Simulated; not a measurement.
# EuTiO3: parallel and opposed starts, part 2 of 2

Wanted: the moments of EuTiO3 and the energy of each order that was tried.

Plane-wave spin-polarised DFT; first run at PBE with U = 6 eV on Eu f and U = 3 eV on Ti d; each input names its own settings.

So far. Step 2 (Order 1, typed as ferro ++++): The run ends ferromagnetic, with moments up to 6.74 μB; some typed moments fell under 0.15 μB. Step 3 (Run 2 (antiferro +−+−)): The run ends antiferromagnetic, with moments up to 6.74 μB; some typed moments fell under 0.15 μB, 0.167 meV an atom above the first run in free energy.

### Step 4. Run 3 (antiferro q=(1/2,1/2,1/2) +−+−+−+−)

Level of this step: PBE with U = 6 eV on Eu f and U = 3 eV on Ti d; plane-wave spin-polarised DFT, collinear, default PAW files, self-consistent single point.

Wavevectors q are in fractions of the reciprocal vectors of the first cell as typed.

The shells start from the occupation matrices of the lowest run so far, in the hope that the orders share one orbital state.

The cell is doubled to 20 atoms to hold this order.

Input file input.yaml:

```yaml
crystal:
  lattice:
    - [-5.4810958704, 5.4810958704, 7.87636737]
    - [0.0, 0.0, 7.87636737]
    - [0.0, 5.4810958704, 0.0]
  atoms:
    - { symbol: Eu, position: [0.0, 0.25, 0.5], spin: 7.0 }
    - { symbol: Eu, position: [0.5, 0.25, 0.5], spin: -7.0 }
    - { symbol: Eu, position: [0.5, 0.75, 0.5], spin: 7.0 }
    - { symbol: Eu, position: [0.0, 0.75, 0.5], spin: -7.0 }
    - { symbol: Ti, position: [0.0, 0.0, 0.0], spin: 1.0 }
    - { symbol: Ti, position: [0.5, 0.0, 0.0], spin: -1.0 }
    - { symbol: Ti, position: [0.0, 0.5, 0.0], spin: 1.0 }
    - { symbol: Ti, position: [0.5, 0.5, 0.0], spin: -1.0 }
    - { symbol: O, position: [0.0, 0.75, 0.0] }
    - { symbol: O, position: [0.5, 0.75, 0.0] }
    - { symbol: O, position: [0.0, 0.25, 0.0] }
    - { symbol: O, position: [0.5, 0.25, 0.0] }
    - { symbol: O, position: [0.29206573, 0.70793427, 0.91586854] }
    - { symbol: O, position: [0.79206573, 0.70793427, 0.91586854] }
    - { symbol: O, position: [0.20793427, 0.29206573, 0.08413146] }
    - { symbol: O, position: [0.70793427, 0.29206573, 0.08413146] }
    - { symbol: O, position: [0.70793427, 0.79206573, 0.5] }
    - { symbol: O, position: [0.20793427, 0.79206573, 0.5] }
    - { symbol: O, position: [0.79206573, 0.20793427, 0.5] }
    - { symbol: O, position: [0.29206573, 0.20793427, 0.5] }
magnetization:
  spin_polarized: true
kpoints:
  mp_grid: { grid: [4, 8, 8] }
hamiltonian:
  xc: pbe
  hubbard:
    occupation_matrices:
      a0_more:
        matrix:
          - [0.9972, 0.0, 0.0, 0.0, 0.0, 0.0, 0.0]
          - [0.0, 0.9936, 0.0, 0.0, 0.0, 0.0012, 0.0]
          - [0.0, 0.0, 0.9936, 0.0, 0.0, 0.0, -0.0012]
          - [0.0, 0.0, 0.0, 0.9781, 0.0, 0.0, 0.0]
          - [0.0, 0.0, 0.0, 0.0, 0.9951, 0.0, 0.0]
          - [0.0, 0.0012, 0.0, 0.0, 0.0, 0.9968, 0.0]
          - [0.0, 0.0, -0.0012, 0.0, 0.0, 0.0, 0.9968]
      a0_less:
        matrix:
          - [0.0024, 0.0, 0.0, 0.0, 0.0, 0.0, 0.0]
          - [0.0, 0.0043, 0.0, 0.0, 0.0, -0.0014, 0.0]
          - [0.0, 0.0, 0.0043, 0.0, 0.0, 0.0, 0.0014]
          - [0.0, 0.0, 0.0, 0.0025, 0.0, 0.0, 0.0]
          - [0.0, 0.0, 0.0, 0.0, 0.0045, 0.0, 0.0]
          - [0.0, -0.0014, 0.0, 0.0, 0.0, 0.0029, 0.0]
          - [0.0, 0.0, 0.0014, 0.0, 0.0, 0.0, 0.0029]
      a1_more:
        matrix:
          - [0.9972, 0.0, 0.0, 0.0, 0.0, 0.0, 0.0]
          - [0.0, 0.9936, 0.0, 0.0, 0.0, 0.0012, 0.0]
          - [0.0, 0.0, 0.9936, 0.0, 0.0, 0.0, -0.0012]
          - [0.0, 0.0, 0.0, 0.9781, 0.0, 0.0, 0.0]
          - [0.0, 0.0, 0.0, 0.0, 0.9951, 0.0, 0.0]
          - [0.0, 0.0012, 0.0, 0.0, 0.0, 0.9968, 0.0]
          - [0.0, 0.0, -0.0012, 0.0, 0.0, 0.0, 0.9968]
      a1_less:
        matrix:
          - [0.0024, 0.0, 0.0, 0.0, 0.0, 0.0, 0.0]
          - [0.0, 0.0043, 0.0, 0.0, 0.0, -0.0014, 0.0]
          - [0.0, 0.0, 0.0043, 0.0, 0.0, 0.0, 0.0014]
          - [0.0, 0.0, 0.0, 0.0025, 0.0, 0.0, 0.0]
          - [0.0, 0.0, 0.0, 0.0, 0.0045, 0.0, 0.0]
          - [0.0, -0.0014, 0.0, 0.0, 0.0, 0.0029, 0.0]
          - [0.0, 0.0, 0.0014, 0.0, 0.0, 0.0, 0.0029]
      a2_more:
        matrix:
          - [0.2895, 0.0, 0.0, 0.0, 0.0]
          - [0.0, 0.1804, 0.0, 0.0, 0.0]
          - [0.0, 0.0, 0.1804, 0.0, 0.0]
          - [0.0, 0.0, 0.0, 0.1857, -0.0267]
          - [0.0, 0.0, 0.0, -0.0267, 0.2879]
      a2_less:
        matrix:
          - [0.2871, 0.0, 0.0, 0.0, 0.0]
          - [0.0, 0.1624, 0.0, 0.0, 0.0]
          - [0.0, 0.0, 0.1624, 0.0, 0.0]
          - [0.0, 0.0, 0.0, 0.1721, -0.0323]
          - [0.0, 0.0, 0.0, -0.0323, 0.282]
      a3_more:
        matrix:
          - [0.2895, 0.0, 0.0, 0.0, 0.0]
          - [0.0, 0.1804, 0.0, 0.0, 0.0]
          - [0.0, 0.0, 0.1804, 0.0, 0.0]
          - [0.0, 0.0, 0.0, 0.1857, 0.0267]
          - [0.0, 0.0, 0.0, 0.0267, 0.2879]
      a3_less:
        matrix:
          - [0.2871, 0.0, 0.0, 0.0, 0.0]
          - [0.0, 0.1624, 0.0, 0.0, 0.0]
          - [0.0, 0.0, 0.1624, 0.0, 0.0]
          - [0.0, 0.0, 0.0, 0.1721, 0.0323]
          - [0.0, 0.0, 0.0, 0.0323, 0.282]
    sites:
      - { site: 0, l: f, u_eff: 6.0, starting_ns: [{ spin: up, occupation_matrix: a0_more }, { spin: down, occupation_matrix: a0_less }] }
      - { site: 1, l: f, u_eff: 6.0, starting_ns: [{ spin: up, occupation_matrix: a0_less }, { spin: down, occupation_matrix: a0_more }] }
      - { site: 2, l: f, u_eff: 6.0, starting_ns: [{ spin: up, occupation_matrix: a1_more }, { spin: down, occupation_matrix: a1_less }] }
      - { site: 3, l: f, u_eff: 6.0, starting_ns: [{ spin: up, occupation_matrix: a1_less }, { spin: down, occupation_matrix: a1_more }] }
      - { site: 4, l: d, u_eff: 3.0, starting_ns: [{ spin: up, occupation_matrix: a2_more }, { spin: down, occupation_matrix: a2_less }] }
      - { site: 5, l: d, u_eff: 3.0, starting_ns: [{ spin: up, occupation_matrix: a2_less }, { spin: down, occupation_matrix: a2_more }] }
      - { site: 6, l: d, u_eff: 3.0, starting_ns: [{ spin: up, occupation_matrix: a3_more }, { spin: down, occupation_matrix: a3_less }] }
      - { site: 7, l: d, u_eff: 3.0, starting_ns: [{ spin: up, occupation_matrix: a3_less }, { spin: down, occupation_matrix: a3_more }] }
scf:
  occupations: { method: fermi_dirac, width: 0.05 }
  lower_state_search: "off"
checkpoint:
  write: ground.run
  compress: false
  write_wavefunctions: false
  write_every: 100000
```

On the command line:

```
dft run input.yaml --threads 4 --pin off --max-ram 15360MiB --backend cpu --events-out ev --progress --plain --runs-dir out
```

Numbers of over 12 decimals in the logs are rounded to 6 here.

Output:

```text
[...]
Free energy (F): -51894.757363 eV
[...]
Internal energy: -51894.757322 eV  (E = F + TS)
E sigma→0 (E₀):  -51894.757342 eV
Entropy (-TS):   -0.000040 eV (-0.002 meV/atom)
Fermi energy:    13.620416 eV
[...]
--- Specified on-site occupations, and those of the state reported ---
  electrons in the specified blocks: 36.6596 specified, 36.6623 found
[...]
and 8 further, of a largest change up to 0.0004
Occupation matrices written to <dir>
[key lines of the parts left out:]
SCF converged after 14 iterations
Magnetization: 0.0000 μB (94.0000 up, 94.0000 down)
```

The job ended after 56 s (4 threads of Arm Neoverse V2, shared host; peak memory 2.2 GiB; 3.6 min of CPU time).

Site moment by atom:

| atom | site moment (μB) |
| --- | --- |
| Eu1 | 6.74 |
| Eu2 | -6.74 |
| Eu3 | 6.74 |
| Eu4 | -6.74 |
| Ti5 | 0.00 |
| Ti6 | 0.00 |
| Ti7 | 0.00 |
| Ti8 | 0.00 |
| O9 | 0.02 |
| O10 | -0.02 |
| O11 | -0.02 |
| O12 | 0.02 |
| O13 | 0.00 |
| O14 | 0.00 |
| O15 | 0.00 |
| O16 | 0.00 |
| O17 | 0.00 |
| O18 | 0.00 |
| O19 | 0.00 |
| O20 | 0.00 |

The run ends antiferromagnetic, with moments up to 6.74 μB; some typed moments fell under 0.15 μB, 0.351 meV an atom above the first run in free energy.

### Step 5. Run 4 (antiferro q=(1/2,1/2,1/2) +−+−+−−+)

A self-consistent run from these starting moments shows which magnetic state they lead to.

To compare like with like, the orbital state of the lowest run so far is carried over.

The cell is doubled to 20 atoms to hold this order.

input.yaml, as its differences from that of step 4:

```diff
@@ -12,4 +12,4 @@
     - { symbol: Ti, position: [0.5, 0.0, 0.0], spin: -1.0 }
-    - { symbol: Ti, position: [0.0, 0.5, 0.0], spin: 1.0 }
-    - { symbol: Ti, position: [0.5, 0.5, 0.0], spin: -1.0 }
+    - { symbol: Ti, position: [0.0, 0.5, 0.0], spin: -1.0 }
+    - { symbol: Ti, position: [0.5, 0.5, 0.0], spin: 1.0 }
     - { symbol: O, position: [0.0, 0.75, 0.0] }
@@ -105,4 +105,4 @@
       - { site: 5, l: d, u_eff: 3.0, starting_ns: [{ spin: up, occupation_matrix: a2_less }, { spin: down, occupation_matrix: a2_more }] }
-      - { site: 6, l: d, u_eff: 3.0, starting_ns: [{ spin: up, occupation_matrix: a3_more }, { spin: down, occupation_matrix: a3_less }] }
-      - { site: 7, l: d, u_eff: 3.0, starting_ns: [{ spin: up, occupation_matrix: a3_less }, { spin: down, occupation_matrix: a3_more }] }
+      - { site: 6, l: d, u_eff: 3.0, starting_ns: [{ spin: up, occupation_matrix: a3_less }, { spin: down, occupation_matrix: a3_more }] }
+      - { site: 7, l: d, u_eff: 3.0, starting_ns: [{ spin: up, occupation_matrix: a3_more }, { spin: down, occupation_matrix: a3_less }] }
 scf:
```

Output:

```text
[...]
Crystal: 20 atoms, lattice volume = 236.625 Å³
Basis set: ecut = 420 eV, 4591 PW (Γ), FFT grids on a1−a2−a3, a2, a3
Bands: 132, of which v1, the nominal top of the filled ones, is band 94 counted from 1 (93 counted from 0)
Symmetry: 8 space group operations
[...]
k-points: 39 of 256 (time reversal used)
[...]
Free energy (F): -51894.757363 eV
[...]
Internal energy: -51894.757322 eV  (E = F + TS)
E sigma→0 (E₀):  -51894.757342 eV
Entropy (-TS):   -0.000040 eV (-0.002 meV/atom)
Fermi energy:    13.620407 eV
[...]
--- Specified on-site occupations, and those of the state reported ---
  electrons in the specified blocks: 36.6596 specified, 36.6624 found
[...]
and 8 further, of a largest change up to 0.0004
Occupation matrices written to <dir>
[key lines of the parts left out:]
SCF converged after 14 iterations
Magnetization: 0.0000 μB (94.0000 up, 94.0000 down)
```

Wall time 56 s (4 threads); peak memory 2.3 GiB; 3.7 min of CPU time.

The run ends antiferromagnetic, with moments up to 6.74 μB; some typed moments fell under 0.15 μB, 0.351 meV an atom above the first run in free energy.

### Step 6. Run 5 (antiferro q=(0,0,1/2) +−−++−+−)

A self-consistent run from these starting moments shows which magnetic state they lead to.

To compare like with like, the orbital state of the lowest run so far is carried over.

This order needs a doubled cell of 20 atoms.

This run holds the same structure in another cell (a 11.051 → 5.525 Å, b 7.876 → 5.525 Å, c 5.481 → 11.051 Å, α 90.0 → 120.5°, β 60.3 → 120.5°, γ 44.5 → 89.1°).

input.yaml, as its differences from that of step 5:

```diff
@@ -2,26 +2,26 @@
   lattice:
-    - [-5.4810958704, 5.4810958704, 7.87636737]
-    - [0.0, 0.0, 7.87636737]
-    - [0.0, 5.4810958704, 0.0]
+    - [-2.7405479352, 2.7405479352, 3.938183685]
+    - [2.7405479352, -2.7405479352, 3.938183685]
+    - [5.4810958704, 5.4810958704, -7.87636737]
   atoms:
-    - { symbol: Eu, position: [0.0, 0.25, 0.5], spin: 7.0 }
-    - { symbol: Eu, position: [0.5, 0.25, 0.5], spin: -7.0 }
-    - { symbol: Eu, position: [0.5, 0.75, 0.5], spin: 7.0 }
-    - { symbol: Eu, position: [0.0, 0.75, 0.5], spin: -7.0 }
+    - { symbol: Eu, position: [0.75, 0.25, 0.25], spin: 7.0 }
+    - { symbol: Eu, position: [0.75, 0.25, 0.75], spin: -7.0 }
+    - { symbol: Eu, position: [0.25, 0.75, 0.25], spin: -7.0 }
+    - { symbol: Eu, position: [0.25, 0.75, 0.75], spin: 7.0 }
     - { symbol: Ti, position: [0.0, 0.0, 0.0], spin: 1.0 }
-    - { symbol: Ti, position: [0.5, 0.0, 0.0], spin: -1.0 }
-    - { symbol: Ti, position: [0.0, 0.5, 0.0], spin: -1.0 }
+    - { symbol: Ti, position: [0.0, 0.0, 0.5], spin: -1.0 }
     - { symbol: Ti, position: [0.5, 0.5, 0.0], spin: 1.0 }
-    - { symbol: O, position: [0.0, 0.75, 0.0] }
-    - { symbol: O, position: [0.5, 0.75, 0.0] }
-    - { symbol: O, position: [0.0, 0.25, 0.0] }
-    - { symbol: O, position: [0.5, 0.25, 0.0] }
-    - { symbol: O, position: [0.29206573, 0.70793427, 0.91586854] }
-    - { symbol: O, position: [0.79206573, 0.70793427, 0.91586854] }
-    - { symbol: O, position: [0.20793427, 0.29206573, 0.08413146] }
-    - { symbol: O, position: [0.70793427, 0.29206573, 0.08413146] }
-    - { symbol: O, position: [0.70793427, 0.79206573, 0.5] }
-    - { symbol: O, position: [0.20793427, 0.79206573, 0.5] }
-    - { symbol: O, position: [0.79206573, 0.20793427, 0.5] }
-    - { symbol: O, position: [0.29206573, 0.20793427, 0.5] }
+    - { symbol: Ti, position: [0.5, 0.5, 0.5], spin: -1.0 }
+    - { symbol: O, position: [0.75, 0.75, 0.0] }
+    - { symbol: O, position: [0.75, 0.75, 0.5] }
+    - { symbol: O, position: [0.25, 0.25, 0.0] }
+    - { symbol: O, position: [0.25, 0.25, 0.5] }
+    - { symbol: O, position: [0.20793427, 0.70793427, 0.45793427] }
+    - { symbol: O, position: [0.20793427, 0.70793427, 0.95793427] }
+    - { symbol: O, position: [0.79206573, 0.29206573, 0.04206573] }
+    - { symbol: O, position: [0.79206573, 0.29206573, 0.54206573] }
+    - { symbol: O, position: [0.70793427, 0.79206573, 0.25] }
+    - { symbol: O, position: [0.70793427, 0.79206573, 0.75] }
+    - { symbol: O, position: [0.29206573, 0.20793427, 0.25] }
+    - { symbol: O, position: [0.29206573, 0.20793427, 0.75] }
 magnetization:
@@ -29,3 +29,3 @@
 kpoints:
-  mp_grid: { grid: [4, 8, 8] }
+  mp_grid: { grid: [8, 8, 4] }
 hamiltonian:
@@ -101,8 +101,8 @@
       - { site: 1, l: f, u_eff: 6.0, starting_ns: [{ spin: up, occupation_matrix: a0_less }, { spin: down, occupation_matrix: a0_more }] }
-      - { site: 2, l: f, u_eff: 6.0, starting_ns: [{ spin: up, occupation_matrix: a1_more }, { spin: down, occupation_matrix: a1_less }] }
-      - { site: 3, l: f, u_eff: 6.0, starting_ns: [{ spin: up, occupation_matrix: a1_less }, { spin: down, occupation_matrix: a1_more }] }
+      - { site: 2, l: f, u_eff: 6.0, starting_ns: [{ spin: up, occupation_matrix: a1_less }, { spin: down, occupation_matrix: a1_more }] }
+      - { site: 3, l: f, u_eff: 6.0, starting_ns: [{ spin: up, occupation_matrix: a1_more }, { spin: down, occupation_matrix: a1_less }] }
       - { site: 4, l: d, u_eff: 3.0, starting_ns: [{ spin: up, occupation_matrix: a2_more }, { spin: down, occupation_matrix: a2_less }] }
       - { site: 5, l: d, u_eff: 3.0, starting_ns: [{ spin: up, occupation_matrix: a2_less }, { spin: down, occupation_matrix: a2_more }] }
-      - { site: 6, l: d, u_eff: 3.0, starting_ns: [{ spin: up, occupation_matrix: a3_less }, { spin: down, occupation_matrix: a3_more }] }
-      - { site: 7, l: d, u_eff: 3.0, starting_ns: [{ spin: up, occupation_matrix: a3_more }, { spin: down, occupation_matrix: a3_less }] }
+      - { site: 6, l: d, u_eff: 3.0, starting_ns: [{ spin: up, occupation_matrix: a3_more }, { spin: down, occupation_matrix: a3_less }] }
+      - { site: 7, l: d, u_eff: 3.0, starting_ns: [{ spin: up, occupation_matrix: a3_less }, { spin: down, occupation_matrix: a3_more }] }
 scf:
```

Output:

```text
[...]
Crystal: 20 atoms, lattice volume = 236.625 Å³
Basis set: ecut = 420 eV, 4593 PW (Γ)
Bands: 132, of which v1, the nominal top of the filled ones, is band 94 counted from 1 (93 counted from 0)
Symmetry: 4 space group operations
[...]
k-points: 78 of 256
[...]
Starting moments: Σ|m| = 32 μB on 8 of 20 sites
[...]
Free energy (F): -51894.756795 eV
[...]
Internal energy: -51894.756757 eV  (E = F + TS)
E sigma→0 (E₀):  -51894.756776 eV
Entropy (-TS):   -0.000037 eV (-0.002 meV/atom)
Fermi energy:    13.616065 eV
[...]
--- Specified on-site occupations, and those of the state reported ---
  electrons in the specified blocks: 36.6596 specified, 36.6634 found
[...]
and 8 further, of a largest change up to 0.0005
Occupation matrices written to <dir>
[key lines of the parts left out:]
SCF converged after 14 iterations
Magnetization: 0.0000 μB (94.0000 up, 94.0000 down)
```

Wall time 2 min (4 threads); peak memory 4.2 GiB; 7.7 min of CPU time.

The run ends antiferromagnetic, with moments up to 6.74 μB; some typed moments fell under 0.15 μB, 0.380 meV an atom above the first run in free energy.

### Step 7. The states side by side

Lowest of the starts tried; no proof of the ground state; magnetic atoms are those with over 0.25 μB in the lowest state with moments; «order kept» is no where a typed moment turned over or fell under 0.15 μB. Ranking, by row:

| typed order | final state | order kept | energy over the lowest (meV an atom) | energy (meV a magnetic atom) | largest moment (μB) | net moment (μB a cell) | atoms |
| --- | --- | --- | --- | --- | --- | --- | --- |
| ferro ++++ | ferromagnetic | no | 0 | 0 | 6.741 | 14 | 10 |
| antiferro +-+- | antiferromagnetic | no | 0.167 | 0.834 | 6.739 | 0 | 10 |
| antiferro q=(1/2,1/2,1/2) +-+-+-+- | antiferromagnetic | no | 0.351 | 1.757 | 6.74 | 0 | 20 |
| antiferro q=(1/2,1/2,1/2) +-+-+--+ | antiferromagnetic | no | 0.351 | 1.757 | 6.74 | 0 | 20 |
| antiferro q=(0,0,1/2) +--++-+- | antiferromagnetic | no | 0.38 | 1.899 | 6.74 | 0 | 20 |

### Step 8. Summary of results

```json
{
  "lowest state found": "ferromagnetic (typed ferro ++++)",
  "largest site moment in that state": "6.74 μB",
  "net moment a cell in that state": "14 μB",
  "next state": "antiferromagnetic, 0.834 meV a magnetic atom higher"
}
```

**Reading.** Of the runs that finished, the ferromagnetic state from the start «ferro ++++» lies lowest, with moments up to 6.74 μB, 0.83 meV a magnetic atom below the next, an antiferromagnetic state. The two lowest states lie so close that the mesh, the functional or spin–orbit coupling could swap them.

Caveats: Only 4 distinct collinear end states were compared; further patterns, canted and longer-period orders are not in the ranking. The cell is a computed entry of a database, at its computed volume; whether it is the phase that this substance takes at low temperature was not checked, so the results belong to this structure alone. The 4f shell is half filled, so it carries no orbital moment to first order.

[Logs and program files are shortened in this print: banners, set-up blocks, solver, clock and traceback lines can be left out without a mark of their own.]

[Logs are printed without paths, hosts, clocks, repeated set-up lines and the standing remarks that a program may print on its own settings, such as how far it seeks lower states.]

[Hosts, paths, dates, database ids (printed as entryN), source tags and the programs' standing remarks are cut or masked in the printed files.]

[Where a cell is said to come from a database of computed structures, the database is the Materials Project.]
